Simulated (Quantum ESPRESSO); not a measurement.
# Calculated records

DyAs: energy against a fixed spin moment. Symmetry: Fm-3m, No. 225, cubic system. Conventional cell: a = 5.780 Å, b = 5.780 Å, c = 5.780 Å, α = 90.00°, β = 90.00°, γ = 90.00°. Dy has 6 As at 2.89 Å nearest. Nearest to As lie 6 Dy at 2.89 Å. Farther neighbours are not listed. The calculation used PBE; plane waves with SSSP 1.3 efficiency PBE potentials, no spin-orbit coupling (and 1 further level or step) in Quantum ESPRESSO 7.5, with SSSP 1.3 efficiency PBE, cutoff 680.28 eV, 8×8×8 k-mesh, 22 bands, fermi-dirac occupations, smearing width 0.05 eV, collinear spin, SCF threshold 4.00e-9, starting moments 5 0 μB in one of its runs. The moment of the free run is 4.92 μB a cell and the energy at zero total moment is 3986 meV a cell over the lowest. The ΔE/ΔM² from the lowest point to 5.53 and to 4.42 μB is 985 and 616 meV/μB². It took 8 runs, 25 min in all on 2 MPI ranks of Arm Neoverse N1, shared host (the runs of this entry). At zero total moment the site moments vanish, so the 3986 meV a cell is the energy of forming them. The points show one minimum alone. The run is spin-polarised, with a total moment of 4.92 μB a cell (absolute 4.92). Known weakness: open f shell state may not be lowest. The cell holds one seeded atom, so opposed orders, which may lie lower, cannot form in it. Open 4f shells have many stationary orbital fillings, so the state need not be the lowest, and spin-only moments miss the orbital part. Without a U the 4f states are treated as itinerant, which they seldom are.

```
Dy As
1.0
     0.00000    2.89000    2.89000
     2.89000    0.00000    2.89000
     2.89000    2.89000    0.00000
Dy As
1 1
Direct
  0.00000 0.00000 0.00000
  0.50000 0.50000 0.50000
```

[Logs and program files are shortened in this print: banners, set-up blocks, solver, clock and traceback lines can be left out without a mark of their own.]

[Logs are printed without paths, hosts, clocks, repeated set-up lines and the standing remarks that a program may print on its own settings, such as how far it seeks lower states.]

[Hosts, paths, dates, database ids (printed as entryN), source tags and the programs' standing remarks are cut or masked in the printed files.]

[Where a cell is said to come from a database of computed structures, the database is the Materials Project.]
